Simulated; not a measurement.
# Where Ga_i (6-fold void) puts its levels in the gap of AlGaN2 (P3m1), part 2 of 2

Wanted: the transition levels of a self-interstitial in AlGaN2 (P3m1), from a cell of 72 host atoms with 1 Ga put in.

Place-levels on PBEsol runs: charge-transition levels and formation energies with image-charge correction and potential alignment at the atomic sites.

So far: Set-up; The runs of each charge state; Placing the levels, PBEsol.

### 3. Placing the levels, PBEsol (continued)

Chemical potentials of the elements' reference phases, run alike. Formation energy by charge state (elemental references; gap 2.82 eV):

```csv
charge,at valence top (eV),at conduction bottom (eV),correction included (eV)
+3,2.93,11.38,2.87
+2,4.08,9.71,1.46
+1,5.48,8.29,0.51
0,8.66,8.66,-0.15
```

| Fermi level (eV) | lowest formation energy (eV) |
| --- | --- |
| 0.00 | 2.93 |
| 0.26 | 3.70 |
| 0.51 | 4.47 |
| 0.77 | 5.24 |
| 1.02 | 6.00 |
| 1.28 | 6.64 |
| 1.54 | 7.01 |
| 1.79 | 7.27 |
| 2.05 | 7.53 |
| 2.30 | 7.78 |
| 2.56 | 8.04 |
| 2.82 | 8.29 |

### 4. The same at the relaxations' own k-points

The relaxations' own energies give the levels at their sampling, for comparison.

levels.relax_mesh.yaml

```yaml
host:
  run: host.relax.run
  levels_from: { run: edges.relax.run }
states: [q0_M1.relax.run, qp1.relax.run, qp2_M1.relax.run, qp3.relax.run]
chemical_potentials:
  Ga:
    energy: -3743.200989
    dataset: "<sha256 of the dataset>"
```

On the command line:

```bash
> dft place-levels levels.relax_mesh.yaml -- --threads 4 --pin off --max-ram 7536MiB
```

Output:

```text
(+3/+2) 1.203 eV above the valence edge, 1.612 eV under the conduction edge
(+2/+1) 1.446 eV above the valence edge, 1.369 eV under the conduction edge
[...]
formation energy of charge +3: +2.899 eV with the Fermi level at the valence edge
formation energy of charge +2: +4.102 eV with the Fermi level at the valence edge
formation energy of charge +1: +5.549 eV with the Fermi level at the valence edge
formation energy of charge 0: +8.775 eV with the Fermi level at the valence edge
  edges by pbesol of host.levels_from (edges.relax.run), its mesh sampled to repeats of 30.58 Å (the valence edge +0.271 eV and the conduction edge -1.335 eV from those of the host's own run), gap 2.815 eV; the host is sampled to repeats of 13.89 Å
[... the lines on each state left out ...]
```

Run time: 0.2 s. Hardware: 4 threads of Arm Neoverse V1, shared host.

Levels between neighbouring charges, in eV above the valence top:

```csv
,gap (eV),(+3/+2),(+2/+1),(+1/0)
"one point at (¼, ¼, ¼)",2.82,1.20,1.45,3.23
a 2×2×2 shifted mesh,2.82,1.15,1.39,3.19
```

Going from one point at (¼, ¼, ¼) to a 2×2×2 shifted mesh moves the levels that carry no band-filling term by up to 0.05 eV and formation energies against the elements by up to 0.11 eV; band-filling terms, which differ between samplings, are in these energies.

### 5. place-levels, r2SCAN

r2SCAN on the same structure is run to see how far the result rests on the functional, though not on the errors that semilocal functionals share; the sampling changes too, to one point at (¼, ¼, ¼), so differences hold both changes.

qp1.r2scan/input.yaml

```yaml
crystal:
  checkpoint: "../qp1.relax.run"
  host: checkpoint
total_charge: 1
basis:
  ecutwfc: 500
  xc_grid: 2
hamiltonian:
  xc: r2scan
kpoints:
  mp_grid: { grid: [1, 1, 1], shift: [0.25, 0.25, 0.25] }
scf:
  occupations: { method: fermi_dirac, width: 0.01 }
  max_iter: 80
output:
  forces: true
  eigenvalues: true
  charged_corrections:
    epsilon: [5.11, 5.11, 5.28]
    static_epsilon: [9.11, 9.11, 10.27]
    defect_position: [0.111111, 0.222222, 0.152244]
checkpoint:
  write: "../qp1.r2scan.run"
  compress: false
  write_wavefunctions: false
  write_every: 100000
```

Elapsed: 35 s, on 4 threads; peak memory 2 GiB; 2.3 min of CPU time.

levels.r2scan.yaml

```yaml
host:
  run: host.r2scan.run
states: [q0_M1.r2scan.run, qp1.r2scan.run, qp2_M1.r2scan.run, qp3.r2scan.run]
geometry_from:
  q0_M1.r2scan.run: q0_M1.relax.run
  qp1.r2scan.run: qp1.relax.run
  qp2_M1.r2scan.run: qp2_M1.relax.run
  qp3.r2scan.run: qp3.relax.run
  host.r2scan.run: host.relax.run
chemical_potentials:
  Ga:
    energy: -3790.266927
    dataset: "<sha256 of the dataset>"
```

On the command line:

```bash
> dft place-levels levels.r2scan.yaml -- --threads 4 --pin off --max-ram 7536MiB
```

Output:

```text
Error: geometry_from (host.relax.run): name the neutral relaxation on whose last places the host stands, to 0.0002 Å
```

Wall time 0.05 s (4 threads).

The program refused the input before any cycle.

The program's message: “Error: geometry_from (host.relax.run): name the neutral relaxation on whose last places the host stands, to 0.0002 Å”

### 6. A changed set-up

In this try the input is made faulty on purpose, to show what that does.

Another version of the file is tried.

levels.try0.yaml is levels.point.yaml with these lines changed:

```diff
+defect_position:
+  qp1.point.run: [0.6111, 0.7222, 0.6522]
+  qp2_M1.point.run: [0.2311, 0.3422, 0.2722]
+  qp3.point.run: [0.2311, 0.3422, 0.2722]
```

On the command line:

```bash
> dft place-levels levels.try0.yaml -- --threads 4 --pin off --max-ram 7536MiB
```

Output:

```text
Error: states: the alignment at the far atoms does not stand for every charged run (states[1] (qp1.point.run): no potential alignment: what the cell's atoms and the host's sites leave over but for strayed atoms and the sites that these left (strays included: [...]
```

It took 0.55 s on 4 threads of Arm Neoverse V1, shared host.

The change: the charge placed away from the defect.

The command refused this file.

### 7. Results

| Quantity | Value |
| --- | --- |
| gap of the host | 2.82 eV (PBEsol) |
| level (plus 3/plus 2) | 1.15 eV above the valence top |
| level (plus 2/plus 1) | 1.39 eV above the valence top |
| level (plus 1/0) | 3.19 eV above the valence top, past the conduction bottom (3.34 eV above the valence top without the band-filling term) |
| lowest of the charges placed, just above the valence top (0.02 eV) | +3 |
| lowest of the charges placed, just below the conduction bottom (0.02 eV) | +1 |
| lowest formation energy at mid-gap of the charges run, elemental references | 6.88 eV |

Of the charges placed (0, +1, +2 and +3), the lowest changes at 1.15 eV (+3/+2) and 1.39 eV (+2/+1) above the valence top, in a gap of 2.82 eV. (+3/+2) lies nearer to a band edge than the share of the finite-size correction in it (1.41 eV), and that correction holds for a localised charge alone. Charges above +3 and below 0 were not placed, so these runs say nothing of levels that involve them. States placed: +3 at 0 μB; +2 at 1 μB; +1 at 0 μB; 0 at 1 μB. Other spin states or structures, where not listed, weren't placed. The program finds carriers beyond a band edge of the host and adds a band-filling term at charge 0 (-0.15 eV); steps to such a charge show no bound level, and a defect level inside a band would be read the same way. Corrections reach 2.9 eV, so the cell is small for these charges and their levels are rough. Going from one point at (¼, ¼, ¼) to a 2×2×2 shifted mesh moves the levels that carry no band-filling term by up to 0.05 eV and formation energies against the elements by up to 0.11 eV; band-filling terms, which differ between samplings, are in these energies. The program doubts the alignment of potentials for at least one state, a sign that the cell is small. Keep in mind: PBEsol makes the gap too small and tends to spread out bound carriers; where a gas molecule sets a chemical potential or the host's formation energy, its binding is uncorrected; force components of up to 0.11 eV/Å remain in a run at the final settings.

[Logs are printed without paths, hosts, clocks, repeated set-up lines and the standing remarks that a program may print on its own settings, such as how far it seeks lower states.]

[Hosts, paths, dates, database ids (printed as entryN), source tags and the programs' standing remarks are cut or masked in the printed files.]

[Where a table of states has a column of steps, it counts the stored structures, which are thinned; the runs took as many ionic steps or more.]

[A defect's name tells the site on which it was built; relaxed atoms can leave that site.]

[For some hosts the program warned that the k-mesh of the response run may be too coarse for force constants and the static dielectric constant; such warnings are not shown here.]
